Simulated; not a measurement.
## Magnetic state of EuNi2Ge2 from several starts

Aim: find out whether EuNi2Ge2 carries moments, and which collinear order costs least.

Calculated with an electronic-structure code; LDA with U = 3.6 eV on Eu f; plane-wave spin-polarised DFT, collinear, default PAW files, self-consistent single point.

**1. The structure**

It takes space group I4/mmm (No. 139, tetragonal). Conventional cell: a = 4.106 Å, b = 4.106 Å, c = 10.049 Å, α = 90.00°, β = 90.00°, γ = 90.00°. Eu has 8 Ge at 3.21 Å and 8 Ni at 3.24 Å nearest. Nearest to Ni lie 4 Ge at 2.35 Å and 4 Ni at 2.90 Å and 4 Eu at 3.24 Å. Nearest to Ge lie 4 Ni at 2.35 Å and 1 Ge at 2.72 Å and 4 Eu at 3.21 Å. Farther neighbours are not listed.

**2. Start 1: ferro +++**

The first start has every moment pointing the same way.

input.yaml reads:

```yaml
crystal:
  lattice:
    - [-2.0531495496, 2.0531495496, 5.0246301279]
    - [2.0531495496, -2.0531495496, 5.0246301279]
    - [2.0531495496, 2.0531495496, -5.0246301279]
  atoms:
    - { symbol: Eu, position: [0.0, 0.0, 0.0], spin: 7.0 }
    - { symbol: Ni, position: [0.25, 0.75, 0.5], spin: 1.0 }
    - { symbol: Ni, position: [0.75, 0.25, 0.5], spin: 1.0 }
    - { symbol: Ge, position: [0.63527249, 0.63527249, 0.0] }
    - { symbol: Ge, position: [0.36472751, 0.36472751, 0.0] }
magnetization:
  spin_polarized: true
kpoints:
  mp_grid: { grid: [12, 12, 12] }
hamiltonian:
  xc: lda
  hubbard:
    sites: [{ species: Eu, l: f, u_eff: 3.6 }]
    projectors: ortho-atomic
scf:
  occupations: { method: fermi_dirac, width: 0.1 }
checkpoint:
  write: ground.run
  compress: false
  write_wavefunctions: false
  write_every: 100000
```

Launch:

```bash
dft run input.yaml --threads 4 --pin off --max-ram 8192MiB --backend cpu --events-out ev --progress --plain --runs-dir out
```

Numbers of over 12 decimals in the logs are rounded to 6 here.

What it wrote:

```text
Engine: dft, aarch64-unknown-linux-gnu
Pseudopotentials: kind: paw
Pseudopotential: Eu, paw, valence charge 17, recommended cutoff 420 eV (normal), Eu.paw
Pseudopotential: Ni, paw, valence charge 18, recommended cutoff 420 eV (normal), Ni.paw
Pseudopotential: Ge, paw, valence charge 14, recommended cutoff 420 eV (normal), Ge.paw
Functional definition: SPW92
  exchange = slater_x
  correlation = pw_c
Crystal: 5 atoms, lattice volume = 84.724 Å³
Basis set: ecut = 420 eV, 1677 PW (Γ)
Bands: 54, of which v1, the nominal top of the filled ones, is band 41 counted from 1 (40 counted from 0)
Symmetry: 16 space group operations
Space group: I4/mmm (ITA 139), of the structure as read, at distance tolerance 4.4e-5 Å
Magnetic group: BNS 139.531 (UNI 1191), of the structure as read, at distance tolerance 4.4e-5 Å
k-points: 163 of 1728
Non-local potential: Eu, projectors of the file, l = 0: 3, l = 1: 2, l = 2: 2, l = 3: 3
Non-local potential: Ni, projectors of the file, l = 0: 3, l = 1: 2, l = 2: 3, l = 3: 1
Non-local potential: Ge, projectors of the file, l = 0: 2, l = 1: 2, l = 2: 3, l = 3: 1
PAW form: soft (Blöchl's): semilocal exchange-correlation on the pseudo side does not see the compensation charge
PAW frozen core: Eu, regenerated for the run's functional, and the local potential with it (the file was generated under x = pbe(κ = 0.804, μ = 0.219515), c = pbe(β = 0.066725))
PAW frozen core: Ni, regenerated for the run's functional, and the local potential with it (the file was generated under x = pbe(κ = 0.804, μ = 0.219515), c = pbe(β = 0.066725))
PAW frozen core: Ge, regenerated for the run's functional, and the local potential with it (the file was generated under x = pbe(κ = 0.804, μ = 0.219515), c = pbe(β = 0.066725))
PAW one-centre angular grid: Eu, 590 points (default); XC on 64 Gauss nodes
PAW one-centre angular grid: Ni, 590 points (default); XC on 64 Gauss nodes
PAW one-centre angular grid: Ge, 590 points (default); XC on 64 Gauss nodes
Initial density: superposition of atomic densities (chi_scale 0.1, normalization cell)
Starting moments: Σ|m| = 2 μB on 2 of 5 sites
Initial wavefunctions: pseudopotential atomic-orbital guess
Functional: x = slater, c = lda
SCF iter   1: F=—  HF=-28547.085869 eV  |F-HF|=—  |Δ(HF+E_count)|=         —  Δρ=1.14e-1 (↑2.96e-2 ↓1.14e-1)  dr2=1.32e1  dr2_m=2.67e0  M=7.089 μB ∫|m|=7.140 μB  β_m=0.30  ethr=3.10e-3  ⟨swp⟩=5.7  Hψ=58928  notcnv=0  defer=197
preconditioner: auto → Kerker (q_TF=auto, 2.708 Å⁻¹)  [metal: Δε(μ)=0.009 eV  Ē_g=15.761 eV  σ=0.100 eV  W_gap=0.02  n_scr=32 (ndim 8)  ℏωp=32.0 eV  f_vac=0.000  D(μ)=2.47/eV (n_scr^D=14)]
spin=Collinear: Kerker preconditioning applied to the charge; magnetization (m = ρ↑ − ρ↓) channel mixes plain (no charge-response kernel on spin).
SCF iter   2: F=—  HF=-28546.485176 eV  |F-HF|=—  |Δ(HF+E_count)|=   6.01e-1  Δρ=5.48e-2 (↑5.48e-2 ↓2.50e-2)  dr2=1.37e0  dr2_m=8.71e-1  M=7.425 μB ∫|m|=7.491 μB  β_m=0.32  ethr=3.10e-3  ⟨swp⟩=2.5  Hψ=37449  notcnv=0
SCF iter   3: F=—  HF=-28546.562331 eV  |F-HF|=—  |Δ(HF+E_count)|=   7.72e-2  Δρ=4.82e-2 (↑2.03e-2 ↓4.82e-2)  dr2=2.23e0  dr2_m=7.52e-1  M=7.215 μB ∫|m|=7.276 μB  β_m=0.28  ethr=1.69e-3  ⟨swp⟩=2.2  Hψ=31130  notcnv=0
SCF iter   4: F=—  HF=-28546.607512 eV  |F-HF|=—  |Δ(HF+E_count)|=   4.52e-2  Δρ=2.59e-2 (↑2.59e-2 ↓6.59e-3)  dr2=3.83e-1  dr2_m=1.34e-1  M=7.301 μB ∫|m|=7.358 μB  β_m=0.49  ethr=1.69e-3  ⟨swp⟩=2.5  Hψ=24325  notcnv=0
SCF iter   5: F=—  HF=-28546.720430 eV  |F-HF|=—  |Δ(HF+E_count)|=   1.13e-1  Δρ=1.36e-2 (↑1.36e-2 ↓5.26e-3)  dr2=2.47e-1  dr2_m=2.00e-2  M=7.225 μB ∫|m|=7.274 μB  β_m=0.74  ethr=4.73e-4  ⟨swp⟩=2.5  Hψ=34503  notcnv=0
SCF iter   6: F=—  HF=-28546.686312 eV  |F-HF|=—  |Δ(HF+E_count)|=   3.41e-2  Δρ=4.45e-3 (↑4.45e-3 ↓3.38e-3)  dr2=3.03e-2  dr2_m=1.77e-3  M=7.131 μB ∫|m|=7.169 μB  β_m=0.87  ethr=3.05e-4  ⟨swp⟩=2.9  Hψ=35197  notcnv=0
SCF iter   7: F=—  HF=-28546.716652 eV  |F-HF|=—  |Δ(HF+E_count)|=   3.03e-2  Δρ=3.55e-3 (↑3.55e-3 ↓2.54e-3)  dr2=1.75e-2  dr2_m=2.25e-3  M=7.117 μB ∫|m|=7.157 μB  β_m=0.88  ethr=3.74e-5  ⟨swp⟩=2.0  Hψ=32797  notcnv=0
SCF iter   8: F=—  HF=-28546.725247 eV  |F-HF|=—  |Δ(HF+E_count)|=   8.59e-3  Δρ=1.81e-3 (↑1.81e-3 ↓5.44e-4)  dr2=2.65e-3  dr2_m=7.37e-4  M=7.112 μB ∫|m|=7.152 μB  β_m=0.94  ethr=2.16e-5  ⟨swp⟩=2.4  Hψ=29646  notcnv=0
SCF iter   9: F=—  HF=-28546.730599 eV  |F-HF|=—  |Δ(HF+E_count)|=   5.35e-3  Δρ=1.87e-3 (↑1.87e-3 ↓4.47e-4)  dr2=4.08e-3  dr2_m=6.22e-4  M=7.084 μB ∫|m|=7.125 μB  β_m=0.97  ethr=3.28e-6  ⟨swp⟩=2.0  Hψ=31061  notcnv=0
SCF iter  10: F=—  HF=-28546.732724 eV  |F-HF|=—  |Δ(HF+E_count)|=   2.13e-3  Δρ=1.29e-3 (↑1.29e-3 ↓1.22e-3)  dr2=4.49e-3  dr2_m=3.64e-5  M=7.073 μB ∫|m|=7.115 μB  β_m=0.88  ethr=3.28e-6  ⟨swp⟩=2.1  Hψ=31528  notcnv=0
[...]
Initial density: handed on by an earlier stage of this run
Starting moments: Σ|m| = 2 μB on 2 of 5 sites; this step starts from the density that it was given
[...]
iteration 1: the SCF starts in the orbital order of the open f shells that the search before it chose, by its bands or by converging an SCF in each of two, with that order's moments; no other order was found more than 0.2 meV higher (one found slightly lower counts as degenerate)
preconditioner: auto → Kerker (q_TF=auto, 2.708 Å⁻¹)  [metal: Δε(μ)=0.001 eV  Ē_g=16.066 eV  σ=0.100 eV  W_gap=0.00  n_scr=32 (ndim 8)  ℏωp=32.0 eV  f_vac=0.000  D(μ)=3.77/eV (n_scr^D=32)]
spin=Collinear: Kerker preconditioning applied to the charge; magnetization (m = ρ↑ − ρ↓) channel mixes plain (no charge-response kernel on spin).
[...]
SCF iter   3: F=—  HF=-28546.733944 eV  |F-HF|=—  |Δ(HF+E_count)|=   9.03e-4  Δρ=1.22e-3 (↑1.22e-3 ↓1.17e-3)  dr2=3.09e-3  dr2_m=1.44e-5  M=7.069 μB ∫|m|=7.111 μB  β_m=0.27  ethr=2.35e-8  ⟨swp⟩=3.5  Hψ=47250  notcnv=0
SCF iter   4: F=—  HF=-28546.733555 eV  |F-HF|=—  |Δ(HF+E_count)|=   3.88e-4  Δρ=4.56e-4 (↑4.56e-4 ↓3.33e-4)  dr2=1.41e-3  dr2_m=7.84e-6  M=7.070 μB ∫|m|=7.112 μB  β_m=0.31  ethr=2.35e-8  ⟨swp⟩=3.0  Hψ=37381  notcnv=0
SCF iter   5: F=—  HF=-28546.733417 eV  |F-HF|=—  |Δ(HF+E_count)|=   1.38e-4  Δρ=2.29e-4 (↑2.29e-4 ↓1.93e-4)  dr2=5.78e-4  dr2_m=5.14e-7  M=7.070 μB ∫|m|=7.111 μB  β_m=0.49  ethr=2.35e-8  ⟨swp⟩=2.0  Hψ=28541  notcnv=0
SCF iter   6: F=—  HF=-28546.733276 eV  |F-HF|=—  |Δ(HF+E_count)|=   1.41e-4  Δρ=1.32e-4 (↑1.32e-4 ↓1.24e-4)  dr2=4.72e-5  dr2_m=1.92e-6  M=7.068 μB ∫|m|=7.110 μB  β_m=0.75  ethr=2.35e-8  ⟨swp⟩=2.4  Hψ=30947  notcnv=0
SCF iter   7: F=—  HF=-28546.733292 eV  |F-HF|=—  |Δ(HF+E_count)|=   1.63e-5  Δρ=1.18e-4 (↑1.18e-4 ↓9.29e-5)  dr2=2.99e-5  dr2_m=8.58e-7  M=7.066 μB ∫|m|=7.108 μB  β_m=0.87  ethr=2.35e-8  ⟨swp⟩=2.0  Hψ=29027  notcnv=0
SCF iter   8: F=—  HF=-28546.733297 eV  |F-HF|=—  |Δ(HF+E_count)|=   5.34e-6  Δρ=6.33e-5 (↑6.33e-5 ↓4.90e-5)  dr2=7.88e-6  dr2_m=2.45e-7  M=7.066 μB ∫|m|=7.108 μB  β_m=0.76  ethr=2.35e-8  ⟨swp⟩=2.0  Hψ=22059  notcnv=0
SCF iter   9: F=—  HF=-28546.733298 eV  |F-HF|=—  |Δ(HF+E_count)|=   4.01e-7  Δρ=1.58e-5 (↑1.58e-5 ↓6.36e-6)  dr2=4.14e-7  dr2_m=3.93e-8  M=7.065 μB ∫|m|=7.107 μB  β_m=0.69  ethr=9.73e-9  ⟨swp⟩=2.0  Hψ=27298  notcnv=0
SCF iter  10: F=—  HF=-28546.733298 eV  |F-HF|=—  |Δ(HF+E_count)|=   1.06e-7  Δρ=1.11e-5 (↑1.01e-5 ↓1.11e-5)  dr2=3.00e-7  dr2_m=5.58e-9  M=7.065 μB ∫|m|=7.107 μB  β_m=0.85  ethr=5.11e-10  ⟨swp⟩=2.0  Hψ=28596  notcnv=0
SCF iter  11: F=—  HF=-28546.733298 eV  |F-HF|=—  |Δ(HF+E_count)|=   2.00e-8  Δρ=5.17e-6 (↑5.17e-6 ↓4.61e-6)  dr2=6.70e-8  dr2_m=6.17e-10  M=7.065 μB ∫|m|=7.107 μB  β_m=0.92  ethr=3.71e-10  ⟨swp⟩=2.0  Hψ=26852  notcnv=0
SCF iter  12: F=-28546.733298 eV  HF=-28546.733298 eV  |F-HF|=7.83e-8  |Δ(HF+E_count)|=   6.56e-9  Δρ=7.81e-6 (↑7.81e-6 ↓2.83e-6)  dr2=7.65e-8  dr2_m=1.03e-8  M=7.065 μB ∫|m|=7.107 μB  ethr=8.27e-11  ⟨swp⟩=1.5  Hψ=38835  notcnv=0
SCF 1 converged in 12 iterations: F = -28546.733298 eV  dr2 = 7.65e-8
  greatest PAW one-centre occupation: 1.002 electrons in one spin orbital (limit 2), on the Ni atom at site 2 (counted from 0), in its partial waves of l = 1
SCF converged after 24 iterations (12 of them in the search for the orbital order of the open f shells)
Magnetization: 7.0653 μB (44.0327 up, 36.9673 down)
Absolute magnetization: 7.1064 μB (∫|ρ↑−ρ↓|, with the PAW one-centre terms)
Spin contamination: 0.1481 ħ² per cell (⟨S²⟩ above its minimum at these occupations)
Per-site moments (μB) at R_I (Å): [(6.810427, 1.322497), (0.022573, 0.971318), (0.022573, 0.971318), (-0.00354354, 0.971318), (-0.00354354, 0.971318)]
Free energy (F): -28546.733298 eV
Harris-Foulkes:  -28546.733298 eV  (|F-HF|=7.83e-8)
Internal energy: -28546.606313 eV  (E = F + TS)
E sigma→0 (E₀):  -28546.669806 eV
Entropy (-TS):   -0.126984 eV (-25.397 meV/atom)
Fermi energy:    13.675980 eV
--- Per-component energies (eV) ---
  E_band       = -827.955039
  E_kinetic    = 1151.159747
  E_local      = -14715.204084  (includes V_loc(G=0)·N_el)
  E_nonlocal   = 2604.659973
  E_hartree    = 6311.065411
  E_xc         = -498.538460
  E_vxc        = -556.010253  (∫ρ·V_xc dr)
  E_hubbard    = 0.304188  (on-site DFT+U / exact-exchange correction)
  E_vhub       = -11.735348  (the Hubbard potential's part of the band-sum identity)
  E_paw        = -13203.386831  (= ΣΔE_a)
  E_vpaw       = -1922.969548  (= ΣTr[D̂ρ^β])
  E_aug_tail   = 0.001422  (compensation charges beyond the density's cutoff)
  E_ewald      = -10202.487460
  E_core_change = 5.819782  (= ΣΔE_core)
  E_smearing   = -0.126984  (= −TS)
  E_closure    = 0.000000  (closes the sum)
  Σ components = -28546.733298   (vs F -28546.733298, Δ=0.00e0)
Occupation matrices written to <dir>
```

The job ended after 75 s (4 threads of Arm Neoverse V2, shared host; peak memory 1.5 GiB).

Site moment by atom:

```
atom  site moment (μB)
 Eu1              6.81
 Ni2              0.02
 Ni3              0.02
 Ge4              0.00
 Ge5              0.00
```

The run ends ferromagnetic, with moments up to 6.81 μB; some typed moments fell under 0.15 μB.

**3. Start 2: ferri ++−**

Now an order with opposed moments, at the same cutoff and smearing.

input.yaml: that of step 2 with these lines changed.

```diff
@@ -8,3 +8,3 @@
     - { symbol: Ni, position: [0.25, 0.75, 0.5], spin: 1.0 }
-    - { symbol: Ni, position: [0.75, 0.25, 0.5], spin: 1.0 }
+    - { symbol: Ni, position: [0.75, 0.25, 0.5], spin: -1.0 }
     - { symbol: Ge, position: [0.63527249, 0.63527249, 0.0] }
```

What it wrote:

```text
[...]
Crystal: 5 atoms, lattice volume = 84.724 Å³
Basis set: ecut = 420 eV, 1677 PW (Γ)
Bands: 54, of which v1, the nominal top of the filled ones, is band 41 counted from 1 (40 counted from 0)
Symmetry: 8 space group operations
[...]
k-points: 163 of 1728 (time reversal used)
[...]
Starting moments: Σ|m| = 2 μB on 2 of 5 sites
[...]
SCF iter   1: F=—  HF=-28547.089644 eV  |F-HF|=—  |Δ(HF+E_count)|=         —  Δρ=8.44e-2 (↑8.44e-2 ↓8.37e-2)  dr2=1.33e1  dr2_m=2.73e0  M=6.711 μB ∫|m|=7.101 μB  β_m=0.30  ethr=3.10e-3  ⟨swp⟩=5.6  Hψ=59048  notcnv=0  defer=247
[...]
SCF iter  13: F=-28546.733298 eV  HF=-28546.733298 eV  |F-HF|=1.05e-8  |Δ(HF+E_count)|=   1.19e-8  Δρ=2.31e-6 (↑2.31e-6 ↓1.58e-6)  dr2=1.24e-8  dr2_m=4.17e-10  M=7.065 μB ∫|m|=7.107 μB  ethr=7.17e-11  ⟨swp⟩=1.5  Hψ=41730  notcnv=0
SCF 1 converged in 13 iterations: F = -28546.733298 eV  dr2 = 1.24e-8
[...]
SCF converged after 26 iterations (13 of them in the search for the orbital order of the open f shells)
Magnetization: 7.0653 μB (44.0326 up, 36.9674 down)
Absolute magnetization: 7.1063 μB (∫|ρ↑−ρ↓|, with the PAW one-centre terms)
[...]
Per-site moments (μB) at R_I (Å): [(6.810386, 1.322497), (0.022574, 0.971318), (0.022574, 0.971318), (-0.00354365, 0.971318), (-0.00354365, 0.971318)]
Free energy (F): -28546.733298 eV
[...]
Internal energy: -28546.606308 eV  (E = F + TS)
E sigma→0 (E₀):  -28546.669803 eV
Entropy (-TS):   -0.126990 eV (-25.398 meV/atom)
Fermi energy:    13.675987 eV
[...]
Occupation matrices written to <dir>
```

Elapsed: 2.2 min, on 4 threads; peak memory 1.6 GiB; 8.7 min of CPU time.

Site moment by atom:

```
atom  site moment (μB)
 Eu1              6.81
 Ni2              0.02
 Ni3              0.02
 Ge4              0.00
 Ge5              0.00
```

The run ends ferromagnetic, with moments up to 6.81 μB; some typed moments fell under 0.15 μB.

**4. Start 3: antiferro q=(0,0,1/2) +−+−−+**

Wavevectors q are in fractions of the reciprocal vectors of the first cell as typed.

This order needs a doubled cell of 10 atoms.

input.yaml, the sections that differ from step 3:

```yaml
crystal:
  lattice:
    - [-2.0531495496, 2.0531495496, 5.0246301279]
    - [2.0531495496, -2.0531495496, 5.0246301279]
    - [4.1062990992, 4.1062990992, -10.0492602558]
  atoms:
    - { symbol: Eu, position: [0.0, 0.0, 0.0], spin: 7.0 }
    - { symbol: Eu, position: [0.0, 0.0, 0.5], spin: -7.0 }
    - { symbol: Ni, position: [0.25, 0.75, 0.25], spin: 1.0 }
    - { symbol: Ni, position: [0.25, 0.75, 0.75], spin: -1.0 }
    - { symbol: Ni, position: [0.75, 0.25, 0.25], spin: -1.0 }
    - { symbol: Ni, position: [0.75, 0.25, 0.75], spin: 1.0 }
    - { symbol: Ge, position: [0.63527249, 0.63527249, 0.0] }
    - { symbol: Ge, position: [0.63527249, 0.63527249, 0.5] }
    - { symbol: Ge, position: [0.36472751, 0.36472751, 0.0] }
    - { symbol: Ge, position: [0.36472751, 0.36472751, 0.5] }
kpoints:
  mp_grid: { grid: [12, 12, 6] }
# magnetization, hamiltonian, scf, checkpoint: as in step 3
```

What it wrote:

```text
Engine: dft, aarch64-unknown-linux-gnu
Pseudopotentials: kind: paw
Pseudopotential: Eu, paw, valence charge 17, recommended cutoff 420 eV (normal), Eu.paw
Pseudopotential: Ni, paw, valence charge 18, recommended cutoff 420 eV (normal), Ni.paw
Pseudopotential: Ge, paw, valence charge 14, recommended cutoff 420 eV (normal), Ge.paw
Functional definition: SPW92
  exchange = slater_x
  correlation = pw_c
Crystal: 10 atoms, lattice volume = 169.448 Å³
Basis set: ecut = 420 eV, 3343 PW (Γ)
[...]
SCF iter   8: F=—  HF=-57093.438807 eV  |F-HF|=—  |Δ(HF+E_count)|=   1.75e-2  Δρ=6.46e-3 (↑4.98e-3 ↓6.46e-3)  dr2=1.80e-1  dr2_m=2.56e-3  M=0.005 μB ∫|m|=14.197 μB  β_m=0.49  ethr=4.50e-5  ⟨swp⟩=2.0  Hψ=90575  notcnv=0
SCF iter   9: F=—  HF=-57093.443504 eV  |F-HF|=—  |Δ(HF+E_count)|=   4.70e-3  Δρ=2.79e-3 (↑1.50e-3 ↓2.79e-3)  dr2=2.32e-2  dr2_m=1.42e-3  M=0.001 μB ∫|m|=14.183 μB  β_m=0.74  ethr=4.50e-5  ⟨swp⟩=2.1  Hψ=64446  notcnv=0
SCF iter  10: F=—  HF=-57093.459362 eV  |F-HF|=—  |Δ(HF+E_count)|=   1.59e-2  Δρ=1.36e-3 (↑9.53e-4 ↓1.36e-3)  dr2=5.64e-3  dr2_m=6.50e-4  M=-0.001 μB ∫|m|=14.151 μB  β_m=0.87  ethr=1.43e-5  ⟨swp⟩=2.1  Hψ=91864  notcnv=0
```

Run time: 5 min. Hardware: 4 threads; peak memory 5.9 GiB.

Residual by cycle:

cycle, log10 residual and a bar from the least value:
```
        1        1.4 ##############################
        2        0.4 ######################
        3        0.6 #######################
        4       -0.1 ##################
        5       -1.1 #########
        6       -0.8 ############
        7       -1.0 ##########
        8       -0.7 ############
        9       -1.6 #####
       10       -2.2
```

The run was cut off at its time limit.

After 10 cycles the residual stands at 0.0056.

(Part 1 of 2 ends here.)

[Logs and program files are shortened in this print: banners, set-up blocks, solver, clock and traceback lines can be left out without a mark of their own.]

[Logs are printed without paths, hosts, clocks, repeated set-up lines and the standing remarks that a program may print on its own settings, such as how far it seeks lower states.]

[Hosts, paths, dates, database ids (printed as entryN), source tags and the programs' standing remarks are cut or masked in the printed files.]

[Where a cell is said to come from a database of computed structures, the database is the Materials Project.]
